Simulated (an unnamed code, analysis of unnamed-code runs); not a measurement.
# V_O (site 1) in monolayer Li2TeO3: energy, spin and levels, part 2 of 3

We look for the structure, spin, formation energy and gap states of neutral V_O (site 1) in monolayer Li2TeO3. Model: a cell of 72 host atoms with 1 O taken out.

unnamed code; plane-wave PAW DFT, PBE; supercells relaxed in a periodic cell with vacuum, the primitive cell and the final single points with the Coulomb interaction cut along the normal.

So far, gap on the k-mesh (eV): step 4 (band edges against the vacuum level) 3.97.

## (5) Relaxing the neutral defect

Level of this step: plane-wave PAW DFT, PBE, fully periodic cell with vacuum; relaxation of a defect in a monolayer at fixed charge, a uniform background where charged (unnamed code).

Atoms start from random displacements, so no symmetry is imposed. The relaxation runs in a plain periodic cell, 18 Å high against 36 Å with the cut-off, with 14 Å between the perfect sheet and its image; that is cheaper, but a defect with a dipole feels the field of its images there. Several total moments are run in turn (0 without spin polarisation, the others held), because an open shell can settle in more than one spin state.

File q0.relax/input.yaml:

```yaml
crystal:
  lattice:
    - [10.90684759, -0.16160269, 0.0]
    - [-7.42849669, 13.95154844, 0.0]
    - [0.0, 0.0, 18.0]
  atoms:
    - { symbol: Li, position: [0.00012275, 0.00036966, 0.55112792] }
    - { symbol: Li, position: [0.00012275, 0.20889019, 0.44887208] }
    - { symbol: Li, position: [0.31512284, 0.1053671, 0.55112947] }
    - { symbol: Li, position: [0.31512284, 0.31389282, 0.44887053] }
    - { symbol: Te, position: [0.15762127, 0.22224673, 0.62035328] }
    - { symbol: Te, position: [0.15762127, 0.09201215, 0.37964672] }
    - { symbol: O, position: [0.15762494, 0.10649668, 0.59803355] }
    - { symbol: O, position: [0.30864104, 0.10319002, 0.4379744] }
    - { symbol: O, position: [0.30864104, 0.3117487, 0.5620256] }
    - { symbol: O, position: [0.00660576, 0.00251379, 0.4379783] }
    - { symbol: O, position: [0.00660576, 0.21106807, 0.5620217] }
    - { symbol: O, position: [0.15762494, 0.20776463, 0.40196645] }
    - { symbol: Li, position: [0.00012275, 0.333703, 0.55112792] }
    - { symbol: Li, position: [0.00012275, 0.54222353, 0.44887208] }
    - { symbol: Li, position: [0.31512284, 0.43870043, 0.55112947] }
    - { symbol: Li, position: [0.31512284, 0.64722615, 0.44887053] }
    - { symbol: Te, position: [0.15762127, 0.55558006, 0.62035328] }
    - { symbol: Te, position: [0.15762127, 0.42534548, 0.37964672] }
    - { symbol: O, position: [0.15762494, 0.43983002, 0.59803355] }
    - { symbol: O, position: [0.30864104, 0.43652335, 0.4379744] }
    - { symbol: O, position: [0.30864104, 0.64508203, 0.5620256] }
    - { symbol: O, position: [0.00660576, 0.33584713, 0.4379783] }
    - { symbol: O, position: [0.00660576, 0.5444014, 0.5620217] }
    - { symbol: O, position: [0.15762494, 0.54109796, 0.40196645] }
    - { symbol: Li, position: [0.00012275, 0.66703633, 0.55112792] }
    - { symbol: Li, position: [0.00012275, 0.87555686, 0.44887208] }
    - { symbol: Li, position: [0.31512284, 0.77203377, 0.55112947] }
    - { symbol: Li, position: [0.31512284, 0.98055948, 0.44887053] }
    - { symbol: Te, position: [0.15762127, 0.88891339, 0.62035328] }
    - { symbol: Te, position: [0.15762127, 0.75867881, 0.37964672] }
    - { symbol: O, position: [0.15762494, 0.77316335, 0.59803355] }
    - { symbol: O, position: [0.30864104, 0.76985668, 0.4379744] }
    - { symbol: O, position: [0.30864104, 0.97841537, 0.5620256] }
    - { symbol: O, position: [0.00660576, 0.66918046, 0.4379783] }
    - { symbol: O, position: [0.00660576, 0.87773473, 0.5620217] }
    - { symbol: O, position: [0.15762494, 0.8744313, 0.40196645] }
    - { symbol: Li, position: [0.50012275, 0.00036966, 0.55112792] }
    - { symbol: Li, position: [0.50012275, 0.20889019, 0.44887208] }
    - { symbol: Li, position: [0.81512284, 0.1053671, 0.55112947] }
    - { symbol: Li, position: [0.81512284, 0.31389282, 0.44887053] }
    - { symbol: Te, position: [0.65762127, 0.22224673, 0.62035328] }
    - { symbol: Te, position: [0.65762127, 0.09201215, 0.37964672] }
    - { symbol: O, position: [0.65762494, 0.10649668, 0.59803355] }
    - { symbol: O, position: [0.80864104, 0.10319002, 0.4379744] }
    - { symbol: O, position: [0.80864104, 0.3117487, 0.5620256] }
    - { symbol: O, position: [0.50660576, 0.00251379, 0.4379783] }
    - { symbol: O, position: [0.50660576, 0.21106807, 0.5620217] }
    - { symbol: O, position: [0.65762494, 0.20776463, 0.40196645] }
    - { symbol: Li, position: [0.50012275, 0.333703, 0.55112792] }
    - { symbol: Li, position: [0.50012275, 0.54222353, 0.44887208] }
    - { symbol: Li, position: [0.81512284, 0.43870043, 0.55112947] }
    - { symbol: Li, position: [0.81512284, 0.64722615, 0.44887053] }
    - { symbol: Te, position: [0.65762127, 0.55558006, 0.62035328] }
    - { symbol: Te, position: [0.65762127, 0.42534548, 0.37964672] }
    - { symbol: O, position: [0.65762494, 0.43983002, 0.59803355] }
    - { symbol: O, position: [0.80864104, 0.43652335, 0.4379744] }
    - { symbol: O, position: [0.80864104, 0.64508203, 0.5620256] }
    - { symbol: O, position: [0.50660576, 0.33584713, 0.4379783] }
    - { symbol: O, position: [0.65762494, 0.54109796, 0.40196645] }
    - { symbol: Li, position: [0.50012275, 0.66703633, 0.55112792] }
    - { symbol: Li, position: [0.50012275, 0.87555686, 0.44887208] }
    - { symbol: Li, position: [0.81512284, 0.77203377, 0.55112947] }
    - { symbol: Li, position: [0.81512284, 0.98055948, 0.44887053] }
    - { symbol: Te, position: [0.65762127, 0.88891339, 0.62035328] }
    - { symbol: Te, position: [0.65762127, 0.75867881, 0.37964672] }
    - { symbol: O, position: [0.65762494, 0.77316335, 0.59803355] }
    - { symbol: O, position: [0.80864104, 0.76985668, 0.4379744] }
    - { symbol: O, position: [0.80864104, 0.97841537, 0.5620256] }
    - { symbol: O, position: [0.50660576, 0.66918046, 0.4379783] }
    - { symbol: O, position: [0.50660576, 0.87773473, 0.5620217] }
    - { symbol: O, position: [0.65762494, 0.8744313, 0.40196645] }
basis:
  ecutwfc: 420
  xc_grid: 2
hamiltonian:
  xc: pbe
kpoints:
  mp_grid: { grid: [2, 1, 1] }
scf:
  occupations: { method: fixed }
  max_iter: 80
output:
  forces: true
relax:
  f_tol: 0.03
  max_steps: 80
  random_displacement: { amplitude: 0.08, seed: 5406 }
```

Command:

```console
dft run input.yaml --threads 4 --pin off --max-ram 10362MiB --backend cpu --events-out ev --progress --plain --runs-dir out
```

Numbers of over 12 decimals in the logs are rounded to 6 here.

Output:

```text
[...]
Crystal: 71 atoms, lattice volume = 2717.405 Å³
Basis set: ecut = 420 eV, 53119 PW (Γ), exchange–correlation on 150×216×250 points (8 copies of the dense FFT grid, shifted against one another)
Bands: 308, of which v1, the nominal top of the filled ones, is band 237 counted from 1 (236 counted from 0)
Symmetry: 1 space group operations
k-points: 2
[...]
SCF iter   1: F=—  HF=-108559.364796 eV  |F-HF|=—  |Δ(HF+E_count)|=         —  Δρ=3.04e-3  dr2=6.37e-1  ethr=1.77e-3  ⟨swp⟩=5.0  Hψ=1981  notcnv=0  defer=134
[...]
SCF iter   8: F=-108559.137998 eV  HF=-108559.137997 eV  |F-HF|=6.31e-7  |Δ(HF+E_count)|=   1.99e-6  Δρ=1.38e-5  dr2=4.39e-6  ethr=4.75e-9  ⟨swp⟩=4.0  Hψ=1622  notcnv=0
SCF 1 converged in 8 iterations: F = -108559.137998 eV  dr2 = 4.39e-6
[...]
relax step   1: F+E_penalty+E_count = -108559.13799771 eV  Δ(F+E_penalty+E_count) = +0.000e0 eV  max|allowed force component| = 3.854e0 eV/Å  Δτ_max = 0.0000 Å  (8 SCF iters, dr2 threshold 2.25e-5 eV, accepted)
[...]
relax step   2: F+E_penalty+E_count = -108561.09258349 eV  Δ(F+E_penalty+E_count) = -1.955e0 eV  max|allowed force component| = 1.240e0 eV/Å  Δτ_max = 0.1943 Å  (8 SCF iters, dr2 threshold 1.00e-4 eV, accepted)
relax step   3: F+E_penalty+E_count = -108561.62819022 eV  Δ(F+E_penalty+E_count) = -5.356e-1 eV  max|allowed force component| = 2.563e-1 eV/Å  Δτ_max = 0.1523 Å  (7 SCF iters, dr2 threshold 9.61e-5 eV, accepted)
relax step   4: F+E_penalty+E_count = -108561.66552607 eV  Δ(F+E_penalty+E_count) = -3.734e-2 eV  max|allowed force component| = 2.172e-1 eV/Å  Δτ_max = 0.2000 Å  (8 SCF iters, dr2 threshold 4.10e-6 eV, accepted)
relax step   5: F+E_penalty+E_count = -108561.67513929 eV  Δ(F+E_penalty+E_count) = -9.613e-3 eV  max|allowed force component| = 2.584e-1 eV/Å  Δτ_max = 0.1049 Å  (8 SCF iters, dr2 threshold 2.95e-6 eV, accepted)
relax step   6: F+E_penalty+E_count = -108561.70091452 eV  Δ(F+E_penalty+E_count) = -2.578e-2 eV  max|allowed force component| = 6.850e-2 eV/Å  Δτ_max = 0.0641 Å  (6 SCF iters, dr2 threshold 4.80e-5 eV, accepted)
[...]
relax step   7: F+E_penalty+E_count = -108561.70272275 eV  Δ(F+E_penalty+E_count) = -1.808e-3 eV  max|allowed force component| = 1.087e-2 eV/Å  Δτ_max = 0.0110 Å  (8 SCF iters, accepted)
SCF converged after 8 iterations
Free energy (F): -108561.702723 eV
[...]
Internal energy: -108561.702723 eV  (E = F + TS)
E sigma→0 (E₀):  -108561.702723 eV
Fermi energy:    0.046224 eV
[...]
--- Forces (eV/Å), atoms counted from 1 ---
  atom   1  Li    -0.00133678    -0.00388105     0.00265708
  atom   2  Li    -0.00308558    -0.00216524     0.00345242
  [... 6 atoms left out ...]
  atom   9  O     -0.00007847     0.01087020    -0.00699831
  [... 5 atoms left out ...]
  atom  15  Li    -0.00064534    -0.00671496    -0.00087239
  [... 4 atoms left out ...]
  atom  20  O      0.00188727     0.00061596     0.00252087
  [... 29 atoms left out ...]
  atom  50  Li    -0.00101968     0.00628826    -0.00142185
  [... 2 atoms left out ...]
  atom  53  Te     0.00670244    -0.00103084    -0.00809444
  [... 1 atom left out ...]
  atom  55  O     -0.00143482    -0.00219502    -0.00852838
  [... 1 atom left out ...]
  atom  57  O     -0.00095575    -0.00639714     0.00139250
  [... 2 atoms left out ...]
  atom  60  Li    -0.00093244     0.00935955     0.00066493
  [... 5 atoms left out ...]
  atom  66  O      0.00280560    -0.00895732     0.00135356
  [... 2 atoms left out ...]
  atom  69  O      0.00207058    -0.00584900    -0.00479683
  [... 2 atoms left out ...]
  max |Σ_I F_I| component: 4.20e-5 eV/Å
--- Relaxed structure (7 steps of the walk, 7 accepted, 0 SCFs on fresh bases) ---
  F+E_penalty+E_count = -108561.70272275 eV   max|allowed force component| = 1.087e-2 eV/Å
  atoms:
    - { symbol: Li, position: [-0.000205, 0.000427, 0.552626] }
    - { symbol: Li, position: [6.132261519717352e-5, 0.208569, 0.450846] }
    [... 6 atoms left out ...]
    - { symbol: O, position: [0.307906, 0.312431, 0.560524] }
    [... 5 atoms left out ...]
    - { symbol: Li, position: [0.303008, 0.431832, 0.547212] }
    [... 4 atoms left out ...]
    - { symbol: O, position: [0.310150, 0.437488, 0.437920] }
    [... 29 atoms left out ...]
    - { symbol: Li, position: [0.497160, 0.540870, 0.433650] }
    [... 2 atoms left out ...]
    - { symbol: Te, position: [0.645564, 0.552256, 0.618040] }
    [... 1 atom left out ...]
    - { symbol: O, position: [0.653133, 0.434915, 0.598052] }
    [... 1 atom left out ...]
    - { symbol: O, position: [0.804569, 0.643792, 0.558850] }
    [... 2 atoms left out ...]
    - { symbol: Li, position: [0.504720, 0.678108, 0.548727] }
    [... 5 atoms left out ...]
    - { symbol: O, position: [0.659252, 0.775634, 0.597474] }
    [... 2 atoms left out ...]
    - { symbol: O, position: [0.508696, 0.666649, 0.439733] }
    [... 2 atoms left out ...]
```

It took 3.3 min on 4 threads of Arm Neoverse V2, shared host; peak memory 7.1 GiB.

In the next tables energies count from the displaced start, and moves from the positions in the input.

Step by step:

```tsv
step	energy less that of the first step (eV)	largest force component (eV/Å)
1	0.0000	3.8540
2	-1.9546	1.2398
3	-2.4902	0.2563
4	-2.5275	0.2172
5	-2.5371	0.2584
6	-2.5629	0.0685
7	-2.5647	0.0109
```

The atoms that moved most (Å, from the sites as typed, ahead of the random displacement, the mean shift of all atoms taken out):

```tsv
atom	dx	dy	dz	length
Li50	-0.015	-0.018	-0.281	0.282
Li60	-0.025	0.154	-0.050	0.164
Li15	-0.074	-0.093	-0.078	0.142
Te53	-0.100	-0.044	-0.049	0.120
Li25	-0.057	-0.031	0.048	0.081
O59	0.014	-0.018	-0.075	0.079
O57	-0.028	-0.017	-0.064	0.072
O55	-0.006	-0.067	-0.007	0.068
```

Neighbours of the ideal centre at the end:

```tsv
atom	distance (Å)
Te53	1.774
Li15	2.086
Li60	2.137
Li50	2.312
O57	2.846
O69	2.922
O55	2.940
O20	2.990
```

All neutral relaxations:

```tsv
moment (μB)	filling	outcome	structures computed	largest displacement from the input (Å)	added thickness (Å)	time
0	fixed	converged	7	0.28	0.05	3.3 min
2	smeared	converged	9	0.41	0.07	14 min
```

With the common shift of the atoms taken out, the largest displacement is 0.28 Å, and the sheet with its defect is 0.05 Å thicker than the perfect one.

(Continued in part 3 of 3.)

[Logs are printed without paths, hosts, clocks, repeated set-up lines and the standing remarks that a program may print on its own settings, such as how far it seeks lower states.]

[Hosts, paths, dates, database ids (printed as entryN), source tags and the programs' standing remarks are cut or masked in the printed files.]

[Maps of the electrostatic potential energy from the unnamed code leave out the sawtooth potential of an applied field or a dipole correction, so their vacuum need not be flat.]
